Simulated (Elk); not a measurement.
# Cost against accuracy in the optics of CdTe

Aim: to see which settings the spectrum of CdTe depends on, and what each costs. The cell comes from an older database entry, whose edges can differ from later determinations, mostly by under a per cent.

Main program and level: Elk 11.2.3 (patched build); DFT, PBE, all-electron APW+lo, Dirac cores, scalar-relativistic bands, independent-particle optical response without local fields.

The database entry behind the starting cell differs from later determinations by our own check (an axis about 1.1 % short against later determinations), so it need not match the best structure at ambient conditions.

### Step 1. Starting point

Symmetry: F-43m, No. 216, cubic system. The conventional cell has a = 6.410 Å, b = 6.410 Å, c = 6.410 Å, α = 90.00°, β = 90.00°, γ = 90.00°. Nearest to Te lie 4 Cd at 2.78 Å. Nearest to Cd lie 4 Te at 2.78 Å. Farther neighbours and most contacts between anions are not listed.

Structure file:

```cif
data_structure
_symmetry_space_group_name_H-M 'F-43m'
_symmetry_Int_Tables_number 216
_cell_length_a 6.4100
_cell_length_b 6.4100
_cell_length_c 6.4100
_cell_angle_alpha 90.000
_cell_angle_beta 90.000
_cell_angle_gamma 90.000
_cell_volume 263.37
loop_
_atom_site_label
_atom_site_type_symbol
_atom_site_symmetry_multiplicity
_atom_site_Wyckoff_symbol
_atom_site_fract_x
_atom_site_fract_y
_atom_site_fract_z
_atom_site_occupancy
Te1 Te 4 c 0.25000 0.25000 0.25000 1
Cd1 Cd 4 a 0.00000 0.00000 0.00000 1
```

### Step 2. Ground state

The self-consistent density comes first; it also tells whether there is a gap, which decides the occupations and the need for a Drude term.

This step: DFT, PBE, all-electron APW+lo, Dirac cores, scalar-relativistic bands, ground state (Elk 11.2.3 (patched build)).

Contents of elk.in:

```
tasks
  0
  120

xctype
  20

nempty
  12

lorbcnd
  .true.

rgkmax
  7.0

swidth
  0.0018375

maxscl
  100

epsengy
  1e-05

sppath
  './'

avec
  0.000000000000 6.056572229426 6.056572229426
  6.056572229426 0.000000000000 6.056572229426
  6.056572229426 6.056572229426 0.000000000000

atoms
  2
  'Te.in'
  1
  0.750000000000 0.750000000000 0.750000000000   0.000 0.000 0.000
  'Cd.in'
  1
  0.000000000000 0.000000000000 0.000000000000   0.000 0.000 0.000

ngridk
  9 9 9
```

Started as:

```
$ OMP_NUM_THREADS=4 elk
```

Numbers of over 12 decimals in the logs are rounded to 6 here.

Output:

```text
┌─────────────────────────┐
│ Elk code version 11.2.3 │
└─────────────────────────┘

All units are atomic (Hartree, Bohr, etc.)

┌─────────────────────────────────────────────────┐
│ Ground-state run starting from atomic densities │
└─────────────────────────────────────────────────┘

Lattice vectors :
   0.000000000       6.056572229       6.056572229
   6.056572229       0.000000000       6.056572229
   6.056572229       6.056572229       0.000000000

Reciprocal lattice vectors :
 -0.5187080306      0.5187080306      0.5187080306
[...]
species : 1 (Te)
   atom 1                    :    50.05172705     (  0.4090681966E-03)
  species : 2 (Cd)
   atom 1                    :    46.68007932     (  0.2474706140E-03)
 total in muffin-tins        :    96.73180637
 total calculated charge     :    99.99921856
 total charge                :    100.0000000
 error                       :   0.7814362613E-03

┌──────────────────────────────┐
│ Self-consistent loop stopped │
└──────────────────────────────┘

Warning : core states of species 1 leak from the muffin-tin :   0.4090681966E-03

Warning : core states of species 2 leak from the muffin-tin :   0.2474706140E-03

Wrote STATE.OUT
[key lines of the parts left out:]
total energy                :     -12392.945075559
```

Run time: 18 s. Hardware: 4 threads of Arm Neoverse V1, shared host; peak memory 0.07 GiB; 63 s of CPU time.

This step gave:

```
total energy           : -12393 Ha
Fermi energy           : 3.833 eV
DOS at the Fermi level : 4.98e-5 states/eV/cell
gap on the k-mesh      : 0.8494 eV
direct gap on the mesh : 0.8494 eV
```

There is a gap, 0.85 eV on this mesh (points off the mesh can give less), so no carriers' term is needed.

### Step 3. Independent particles

The spectrum is a sum over vertical transitions between filled and empty bands at the fixed density, so many empty bands are needed.

This step: DFT, PBE, all-electron APW+lo, Dirac cores, scalar-relativistic bands, independent-particle optical response without local fields (Elk 11.2.3 (patched build)).

Edit elk.in of step 2 so:

```diff
@@ -1,4 +1,6 @@
 tasks
-  0
-  120
+  121
+
+optcomp
+  1 1
 
@@ -17,9 +19,7 @@
 swidth
-  0.0018375
+  0.0055124
 
-maxscl
-  100
-
-epsengy
-  1e-05
+wplot
+  400 100 0
+  0.0 0.51449
```

Started as:

```
$ OMP_NUM_THREADS=4 elk
```

Output:

```text
┌─────────────────────────────────┐
│ Elk code version 11.2.3 started │
└─────────────────────────────────┘

Info(readinput): the functional depends on the density's gradient
 muffin-tin radial points multiplied by    2.00000
 (not where nrmtscf is given)

┌────────────────────┐
│ Current task : 121 │
└────────────────────┘
Info(checkmt): changed muffin-tin radius of species 1 (Te) from   2.6000 to   2.5976
Info(checkmt): changed muffin-tin radius of species 2 (Cd) from   2.6000 to   2.5976

Info(findsymcrys): atomic basis shift (lattice) :
  0.2500000000      0.2500000000      0.2500000000
See GEOMETRY.OUT for new atomic positions

Info(dielectric):
 dielectric tensor written to EPSILON_ij.OUT
 optical conductivity written to SIGMA_ij.OUT
 for components
  i = 1, j = 1

┌──────────────────┐
│ Elk code stopped │
└──────────────────┘
```

The job ended after 1.4 s (4 threads; peak memory 0.03 GiB; 6.1 s of CPU time).

Read-outs, printed or worked out from the files:

```
electronic dielectric constant ε∞, mean over x, y and z (by symmetry where fewer were run) : 9.742
```

The Im ε, E ∥ x has structure finer than the step of the table below, so its rows give means over 0.25 eV, whole bins alone (the curve runs from 0 to 14.0 eV). Peaks (eV: height): 0.840: 3.29, 1.750: 4.09, 3.430: 8.82, 4.375: 15.6, 5.110: 11.3.

Sum at mesh points, not converged in k; values under the direct gap are tails of Lorentzian lines. The Im ε, E ∥ x by photon energy; means over each step:

photon energy (eV), Im ε, E ∥ x and a bar:
```
     0.25        0.2 
     0.50        0.6 #
     0.75        2.3 #####
     1.00        2.0 ####
     1.25        1.0 ##
     1.50        1.6 ###
     1.75        3.5 #######
     2.00        2.4 #####
     2.25        4.4 #########
     2.50        6.7 ##############
     2.75        6.1 #############
     3.00        6.9 ##############
     3.25        8.1 #################
     3.50        8.0 #################
     3.75        6.9 ##############
     4.00        7.6 ################
     4.25       13.5 #############################
     4.50       14.1 ##############################
     4.75       10.1 #####################
     5.00       10.4 ######################
     5.25       10.8 #######################
     5.50        8.9 ###################
     5.75        6.9 ###############
     6.00        7.3 ###############
     6.25        6.6 ##############
     6.50        5.6 ############
     6.75        5.2 ###########
     7.00        3.8 ########
     7.25        3.5 #######
     7.50        3.4 #######
     7.75        2.5 #####
     8.00        2.3 #####
     8.25        2.0 ####
     8.50        1.7 ###
     8.75        1.5 ###
     9.00        1.6 ###
     9.25        1.5 ###
     9.50        1.3 ##
     9.75        1.2 ##
    10.00        1.2 ##
    10.25        0.9 ##
    10.50        0.9 ##
    10.75        1.0 ##
    11.00        1.0 ##
    11.25        1.0 ##
    11.50        1.0 ##
    11.75        0.8 #
    12.00        0.6 #
    12.25        0.6 #
    12.50        0.7 #
    12.75        0.8 #
    13.00        0.8 #
    13.25        0.8 #
    13.50        0.7 #
    13.75        0.7 #
```

### Step 4. Scissors of 0.25 eV

The gap is opened by hand; the transitions move up and the static response falls.

Edit elk.in of step 3 so:

```diff
@@ -25,2 +25,5 @@
 
+scissor
+  0.009187
+
 sppath
```

Started as:

```
$ OMP_NUM_THREADS=4 elk
```

Output:

```text
┌─────────────────────────────────┐
│ Elk code version 11.2.3 started │
└─────────────────────────────────┘

Info(readinput): the functional depends on the density's gradient
 muffin-tin radial points multiplied by    2.00000
 (not where nrmtscf is given)

┌────────────────────┐
│ Current task : 121 │
└────────────────────┘
Info(checkmt): changed muffin-tin radius of species 1 (Te) from   2.6000 to   2.5976
Info(checkmt): changed muffin-tin radius of species 2 (Cd) from   2.6000 to   2.5976

Info(findsymcrys): atomic basis shift (lattice) :
  0.2500000000      0.2500000000      0.2500000000
See GEOMETRY.OUT for new atomic positions

Info(dielectric):
 dielectric tensor written to EPSILON_ij.OUT
 optical conductivity written to SIGMA_ij.OUT
 for components
  i = 1, j = 1

┌──────────────────┐
│ Elk code stopped │
└──────────────────┘
```

The job ended after 1.4 s (4 threads; peak memory 0.03 GiB; 6.1 s of CPU time).

This step gave:

| Quantity | Value |
| --- | --- |
| electronic dielectric constant ε∞, mean over x, y and z (by symmetry where fewer were run) | 9.037 |

The Im ε has structure finer than the step of the table below, so its rows give means over 0.5 eV, whole bins alone (the curve runs from 0 to 14.0 eV). Peaks (eV: height): base run 0.84: 3.29, 1.75: 4.09, 3.43: 8.82, 4.38: 15.6, 5.11: 11.3; scissors of 0.25 eV 1.08: 3.30, 2.00: 4.09, 3.67: 8.82, 4.62: 15.6, 5.39: 11.3.

The runs together. Im ε against photon energy; means over each step:

| photon energy (eV) | base run | scissors of 0.25 eV |
| --- | --- | --- |
| 0.5 | 0.768 | 0.272 |
| 1.0 | 1.97 | 2.01 |
| 1.5 | 1.88 | 1.14 |
| 2.0 | 2.93 | 2.88 |
| 2.5 | 6.35 | 4.47 |
| 3.0 | 6.92 | 6.42 |
| 3.5 | 7.76 | 8.04 |
| 4.0 | 8.49 | 6.94 |
| 4.5 | 13.5 | 12.6 |
| 5.0 | 10.3 | 10.8 |
| 5.5 | 8.78 | 10.6 |
| 6.0 | 7.11 | 7.29 |
| 6.5 | 5.80 | 6.56 |
| 7.0 | 4.00 | 5.00 |
| 7.5 | 3.25 | 3.54 |
| 8.0 | 2.24 | 2.65 |
| 8.5 | 1.70 | 1.98 |
| 9.0 | 1.56 | 1.58 |
| 9.5 | 1.32 | 1.48 |
| 10.0 | 1.15 | 1.25 |
| 10.5 | 0.932 | 0.968 |
| 11.0 | 0.983 | 0.990 |
| 11.5 | 0.950 | 0.997 |
| 12.0 | 0.638 | 0.771 |
| 12.5 | 0.715 | 0.633 |
| 13.0 | 0.783 | 0.773 |
| 13.5 | 0.713 | 0.754 |

ε∞ goes from 9.74 to 9.04, at about the same cost with the bands' step included (this step alone took 1.4 s, against 1.4 s).

### Step 5. Scissors of 0.5 eV

A scissors shift moves all empty bands up rigidly, as a cheap stand-in for the quasiparticle correction.

Edit elk.in of step 4 so:

```diff
@@ -26,3 +26,3 @@
 scissor
-  0.009187
+  0.018375
```

Started as:

```
$ OMP_NUM_THREADS=4 elk
```

Output:

```text
┌─────────────────────────────────┐
│ Elk code version 11.2.3 started │
└─────────────────────────────────┘

Info(readinput): the functional depends on the density's gradient
 muffin-tin radial points multiplied by    2.00000
 (not where nrmtscf is given)

┌────────────────────┐
│ Current task : 121 │
└────────────────────┘
Info(checkmt): changed muffin-tin radius of species 1 (Te) from   2.6000 to   2.5976
Info(checkmt): changed muffin-tin radius of species 2 (Cd) from   2.6000 to   2.5976

Info(findsymcrys): atomic basis shift (lattice) :
  0.2500000000      0.2500000000      0.2500000000
See GEOMETRY.OUT for new atomic positions

Info(dielectric):
 dielectric tensor written to EPSILON_ij.OUT
 optical conductivity written to SIGMA_ij.OUT
 for components
  i = 1, j = 1

┌──────────────────┐
│ Elk code stopped │
└──────────────────┘
```

Elapsed: 1.4 s, on 4 threads; peak memory 0.03 GiB.

Read-outs, printed or worked out from the files:

- electronic dielectric constant ε∞, mean over x, y and z (by symmetry where fewer were run): 8.477
- main peak of Im epsilon, first axis: 4.860 eV

The Im ε has structure finer than the step of the table below, so its rows give means over 0.5 eV, whole bins alone (the curve runs from 0 to 14.0 eV). Peaks (eV: height): base run 0.84: 3.29, 1.75: 4.09, 3.43: 8.82, 4.38: 15.6, 5.11: 11.3; scissors of 0.5 eV 1.36: 3.32, 3.92: 8.82, 4.87: 15.6, 5.63: 11.3.

The runs together. The Im ε by photon energy; means over each step:

| photon energy (eV) | base run | scissors of 0.5 eV |
| --- | --- | --- |
| 0.5 | 0.768 | 0.146 |
| 1.0 | 1.97 | 0.836 |
| 1.5 | 1.88 | 2.01 |
| 2.0 | 2.93 | 1.91 |
| 2.5 | 6.35 | 2.95 |
| 3.0 | 6.92 | 6.37 |
| 3.5 | 7.76 | 6.93 |
| 4.0 | 8.49 | 7.77 |
| 4.5 | 13.5 | 8.49 |
| 5.0 | 10.3 | 13.5 |
| 5.5 | 8.78 | 10.3 |
| 6.0 | 7.11 | 8.79 |
| 6.5 | 5.80 | 7.11 |
| 7.0 | 4.00 | 5.81 |
| 7.5 | 3.25 | 4.00 |
| 8.0 | 2.24 | 3.25 |
| 8.5 | 1.70 | 2.24 |
| 9.0 | 1.56 | 1.71 |
| 9.5 | 1.32 | 1.57 |
| 10.0 | 1.15 | 1.32 |
| 10.5 | 0.932 | 1.15 |
| 11.0 | 0.983 | 0.934 |
| 11.5 | 0.950 | 0.984 |
| 12.0 | 0.638 | 0.952 |
| 12.5 | 0.715 | 0.639 |
| 13.0 | 0.783 | 0.716 |
| 13.5 | 0.713 | 0.784 |

ε∞ goes from 9.74 to 8.48, at about the same cost with the bands' step included (this step alone took 1.4 s, against 1.4 s).

### Step 6. Scissors of 0.75 eV

Edit elk.in of step 5 so:

```diff
@@ -26,3 +26,3 @@
 scissor
-  0.018375
+  0.027562
```

Started as:

```
$ OMP_NUM_THREADS=4 elk
```

Output:

```text
┌─────────────────────────────────┐
│ Elk code version 11.2.3 started │
└─────────────────────────────────┘

Info(readinput): the functional depends on the density's gradient
 muffin-tin radial points multiplied by    2.00000
 (not where nrmtscf is given)

┌────────────────────┐
│ Current task : 121 │
└────────────────────┘
Info(checkmt): changed muffin-tin radius of species 1 (Te) from   2.6000 to   2.5976
Info(checkmt): changed muffin-tin radius of species 2 (Cd) from   2.6000 to   2.5976

Info(findsymcrys): atomic basis shift (lattice) :
  0.2500000000      0.2500000000      0.2500000000
See GEOMETRY.OUT for new atomic positions

Info(dielectric):
 dielectric tensor written to EPSILON_ij.OUT
 optical conductivity written to SIGMA_ij.OUT
 for components
  i = 1, j = 1

┌──────────────────┐
│ Elk code stopped │
└──────────────────┘
```

It took 1.4 s on 4 threads; peak memory 0.03 GiB; 6.1 s of CPU time.

Read-outs, printed or worked out from the files:

```
electronic dielectric constant ε∞, mean over x, y and z (by symmetry where fewer were run) : 8.013
main peak of Im epsilon, first axis                                                        : 5.110 eV
```

The Im ε has structure finer than the step of the table below, so its rows give means over 0.5 eV, whole bins alone (the curve runs from 0 to 14.0 eV). Peaks (eV: height): base run 0.84: 3.29, 1.75: 4.09, 3.43: 8.82, 4.38: 15.6, 5.11: 11.3; scissors of 0.75 eV 1.61: 3.35, 4.17: 8.81, 5.11: 15.7, 5.88: 11.3.

The runs together. Table of Im ε by photon energy; means over each step:

| photon energy (eV) | base run | scissors of 0.75 eV |
| --- | --- | --- |
| 0.5 | 0.768 | 0.0954 |
| 1.0 | 1.97 | 0.324 |
| 1.5 | 1.88 | 2.04 |
| 2.0 | 2.93 | 1.16 |
| 2.5 | 6.35 | 2.89 |
| 3.0 | 6.92 | 4.48 |
| 3.5 | 7.76 | 6.43 |
| 4.0 | 8.49 | 8.04 |
| 4.5 | 13.5 | 6.95 |
| 5.0 | 10.3 | 12.6 |
| 5.5 | 8.78 | 10.8 |
| 6.0 | 7.11 | 10.6 |
| 6.5 | 5.80 | 7.29 |
| 7.0 | 4.00 | 6.57 |
| 7.5 | 3.25 | 5.01 |
| 8.0 | 2.24 | 3.54 |
| 8.5 | 1.70 | 2.65 |
| 9.0 | 1.56 | 1.98 |
| 9.5 | 1.32 | 1.58 |
| 10.0 | 1.15 | 1.48 |
| 10.5 | 0.932 | 1.25 |
| 11.0 | 0.983 | 0.970 |
| 11.5 | 0.950 | 0.991 |
| 12.0 | 0.638 | 0.999 |
| 12.5 | 0.715 | 0.771 |
| 13.0 | 0.783 | 0.634 |
| 13.5 | 0.713 | 0.774 |

ε∞ goes from 9.74 to 8.01, at about the same cost with the bands' step included (this step alone took 1.4 s, against 1.4 s).

### Step 7. Scissors of 1 eV

Edit elk.in of step 6 so:

```diff
@@ -26,3 +26,3 @@
 scissor
-  0.027562
+  0.036749
```

Started as:

```
$ OMP_NUM_THREADS=4 elk
```

Output:

```text
┌─────────────────────────────────┐
│ Elk code version 11.2.3 started │
└─────────────────────────────────┘

Info(readinput): the functional depends on the density's gradient
 muffin-tin radial points multiplied by    2.00000
 (not where nrmtscf is given)

┌────────────────────┐
│ Current task : 121 │
└────────────────────┘
Info(checkmt): changed muffin-tin radius of species 1 (Te) from   2.6000 to   2.5976
Info(checkmt): changed muffin-tin radius of species 2 (Cd) from   2.6000 to   2.5976

Info(findsymcrys): atomic basis shift (lattice) :
  0.2500000000      0.2500000000      0.2500000000
See GEOMETRY.OUT for new atomic positions

Info(dielectric):
 dielectric tensor written to EPSILON_ij.OUT
 optical conductivity written to SIGMA_ij.OUT
 for components
  i = 1, j = 1

┌──────────────────┐
│ Elk code stopped │
└──────────────────┘
```

Elapsed: 1.4 s, on 4 threads; peak memory 0.03 GiB.

This step gave:

| Item | Value |
| --- | --- |
| electronic dielectric constant ε∞, mean over x, y and z (by symmetry where fewer were run) | 7.618 |
| main peak of Im epsilon, first axis | 5.360 eV |

The Im ε has structure finer than the step of the table below, so its rows give means over 0.5 eV, whole bins alone (the curve runs from 0 to 14.0 eV). Peaks (eV: height): base run 0.84: 3.29, 1.75: 4.09, 3.43: 8.82, 4.38: 15.6, 5.11: 11.3; scissors of 1 eV 1.85: 3.37, 2.77: 4.11, 4.45: 8.81, 5.35: 15.7, 6.12: 11.3.

The runs together. Im ε against photon energy; means over each step:

| photon energy (eV) | base run | scissors of 1 eV |
| --- | --- | --- |
| 0.5 | 0.768 | 0.0687 |
| 1.0 | 1.97 | 0.188 |
| 1.5 | 1.88 | 0.861 |
| 2.0 | 2.93 | 2.03 |
| 2.5 | 6.35 | 1.92 |
| 3.0 | 6.92 | 2.96 |
| 3.5 | 7.76 | 6.38 |
| 4.0 | 8.49 | 6.93 |
| 4.5 | 13.5 | 7.77 |
| 5.0 | 10.3 | 8.49 |
| 5.5 | 8.78 | 13.5 |
| 6.0 | 7.11 | 10.3 |
| 6.5 | 5.80 | 8.79 |
| 7.0 | 4.00 | 7.12 |
| 7.5 | 3.25 | 5.81 |
| 8.0 | 2.24 | 4.00 |
| 8.5 | 1.70 | 3.25 |
| 9.0 | 1.56 | 2.24 |
| 9.5 | 1.32 | 1.71 |
| 10.0 | 1.15 | 1.57 |
| 10.5 | 0.932 | 1.32 |
| 11.0 | 0.983 | 1.15 |
| 11.5 | 0.950 | 0.935 |
| 12.0 | 0.638 | 0.985 |
| 12.5 | 0.715 | 0.953 |
| 13.0 | 0.783 | 0.640 |
| 13.5 | 0.713 | 0.717 |

ε∞ goes from 9.74 to 7.62, at about the same cost with the bands' step included (this step alone took 1.4 s, against 1.4 s).

### Step 8. Scissors of 1.5 eV

Edit elk.in of step 7 so:

```diff
@@ -26,3 +26,3 @@
 scissor
-  0.036749
+  0.055124
```

Started as:

```
$ OMP_NUM_THREADS=4 elk
```

Output:

```text
┌─────────────────────────────────┐
│ Elk code version 11.2.3 started │
└─────────────────────────────────┘

Info(readinput): the functional depends on the density's gradient
 muffin-tin radial points multiplied by    2.00000
 (not where nrmtscf is given)

┌────────────────────┐
│ Current task : 121 │
└────────────────────┘
Info(checkmt): changed muffin-tin radius of species 1 (Te) from   2.6000 to   2.5976
Info(checkmt): changed muffin-tin radius of species 2 (Cd) from   2.6000 to   2.5976

Info(findsymcrys): atomic basis shift (lattice) :
  0.2500000000      0.2500000000      0.2500000000
See GEOMETRY.OUT for new atomic positions

Info(dielectric):
 dielectric tensor written to EPSILON_ij.OUT
 optical conductivity written to SIGMA_ij.OUT
 for components
  i = 1, j = 1

┌──────────────────┐
│ Elk code stopped │
└──────────────────┘
```

Elapsed: 1.4 s, on 4 threads; peak memory 0.03 GiB.

Numbers from this step:

```
electronic dielectric constant ε∞, mean over x, y and z (by symmetry where fewer were run) : 6.970
main peak of Im epsilon, first axis                                                        : 5.859 eV
```

The Im ε has structure finer than the step of the table below, so its rows give means over 0.25 eV, whole bins alone (the curve runs from 0 to 14.0 eV). Peaks (eV: height): base run 0.840: 3.29, 1.750: 4.09, 3.430: 8.82, 4.375: 15.6, 5.110: 11.3; scissors of 1.5 eV 2.345: 3.38, 3.255: 4.14, 4.935: 8.84, 5.845: 15.6, 6.615: 11.3.

The runs together. The Im ε by photon energy; means over each step:

| photon energy (eV) | base run | scissors of 1.5 eV |
| --- | --- | --- |
| 0.25 | 0.185 | 0.0200 |
| 0.50 | 0.601 | 0.0412 |
| 0.75 | 2.29 | 0.0655 |
| 1.00 | 1.97 | 0.0957 |
| 1.25 | 0.951 | 0.137 |
| 1.50 | 1.57 | 0.201 |
| 1.75 | 3.52 | 0.329 |
| 2.00 | 2.39 | 0.714 |
| 2.25 | 4.42 | 2.38 |
| 2.50 | 6.70 | 2.04 |
| 2.75 | 6.15 | 1.01 |
| 3.00 | 6.92 | 1.62 |
| 3.25 | 8.12 | 3.56 |
| 3.50 | 7.98 | 2.44 |
| 3.75 | 6.87 | 4.46 |
| 4.00 | 7.57 | 6.73 |
| 4.25 | 13.5 | 6.17 |
| 4.50 | 14.1 | 6.94 |
| 4.75 | 10.1 | 8.15 |
| 5.00 | 10.4 | 8.00 |
| 5.25 | 10.8 | 6.89 |
| 5.50 | 8.92 | 7.59 |
| 5.75 | 6.93 | 13.5 |
| 6.00 | 7.26 | 14.1 |
| 6.25 | 6.60 | 10.1 |
| 6.50 | 5.64 | 10.4 |
| 6.75 | 5.21 | 10.8 |
| 7.00 | 3.84 | 8.93 |
| 7.25 | 3.45 | 6.94 |
| 7.50 | 3.43 | 7.26 |
| 7.75 | 2.50 | 6.62 |
| 8.00 | 2.28 | 5.65 |
| 8.25 | 1.98 | 5.22 |
| 8.50 | 1.70 | 3.85 |
| 8.75 | 1.50 | 3.46 |
| 9.00 | 1.61 | 3.43 |
| 9.25 | 1.51 | 2.51 |
| 9.50 | 1.28 | 2.29 |
| 9.75 | 1.22 | 1.99 |
| 10.00 | 1.22 | 1.71 |
| 10.25 | 0.907 | 1.50 |
| 10.50 | 0.947 | 1.61 |
| 10.75 | 0.981 | 1.52 |
| 11.00 | 0.980 | 1.28 |
| 11.25 | 1.00 | 1.23 |
| 11.50 | 0.984 | 1.22 |
| 11.75 | 0.752 | 0.910 |
| 12.00 | 0.632 | 0.951 |
| 12.25 | 0.605 | 0.985 |
| 12.50 | 0.728 | 0.983 |
| 12.75 | 0.778 | 1.00 |
| 13.00 | 0.788 | 0.987 |
| 13.25 | 0.760 | 0.755 |
| 13.50 | 0.709 | 0.634 |
| 13.75 | 0.660 | 0.608 |

ε∞ goes from 9.74 to 6.97, at about the same cost with the bands' step included (this step alone took 1.4 s, against 1.4 s).

(Continued in part 2 of 2.)

[Machine, clock and banner lines and Python warnings are left out of the logs.]

[Logs are printed without paths, hosts, clocks, repeated set-up lines and the standing remarks that a program may print on its own settings, such as how far it seeks lower states.]

[Hosts, paths, dates, database ids (printed as entryN), source tags and the programs' standing remarks are cut or masked in the printed files.]
